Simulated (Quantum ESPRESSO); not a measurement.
Records of electronic-structure calculations.

### E(M) of CaMnO3

Symmetry: Pm-3m, No. 221, cubic system. Conventional cell: a = 3.802 Å, b = 3.802 Å, c = 3.802 Å, α = 90.00°, β = 90.00°, γ = 90.00°. Nearest to Ca lie 12 O at 2.69 Å. Nearest to Mn lie 6 O at 1.90 Å. O has 2 Mn at 1.90 Å and 4 Ca at 2.69 Å nearest. Farther neighbours and most contacts between anions are not listed.

| Item | Value |
| --- | --- |
| method | PBE with U = 3.2 eV on Mn d (ortho-atomic projectors); plane waves with GBRV 1.5 PBE potentials, no spin-orbit coupling (and 1 further level or step) |
| program | Quantum ESPRESSO 7.5 |
| settings of one run | GBRV 1.5 PBE, cutoff 544.23 eV, 6×6×6 k-mesh, 33 bands, fermi-dirac occupations, smearing width 0.1 eV, collinear spin, SCF threshold 1.00e-8, Hubbard form dudarev, Hubbard projectors ortho-atomic, starting moments 0 4.5 0 0 0 μB |
| cost | 9 runs, 4.4 min in all on 2 MPI ranks of Arm Neoverse V2, shared host (the runs of this entry) |
| notes | The run is spin-polarised, with a total moment of 3.19 μB a cell (absolute 3.55). The cell holds one seeded atom, so opposed orders, which may lie lower, cannot form in it. The smearing term is large for its width, so states at the Fermi level are partly filled: at this level the cell is a metal or has a gap of a few widths at most. |
| moment of the free run | 3.19 μB a cell |
| energy at zero total moment | 2272 meV a cell over the lowest |
| ΔE/ΔM² from the lowest point to 3.59 and to 2.87 μB | 344 and 1303 meV/μB² |

At zero total moment the site moments vanish, so the 2272 meV a cell is the energy of forming them, the change of the Hubbard energy included. The points show one minimum alone.

[Hosts, paths, dates, database ids (printed as entryN), source tags and the programs' standing remarks are cut or masked in the printed files.]

[Where a cell is said to come from a database of computed structures, the database is the Materials Project.]
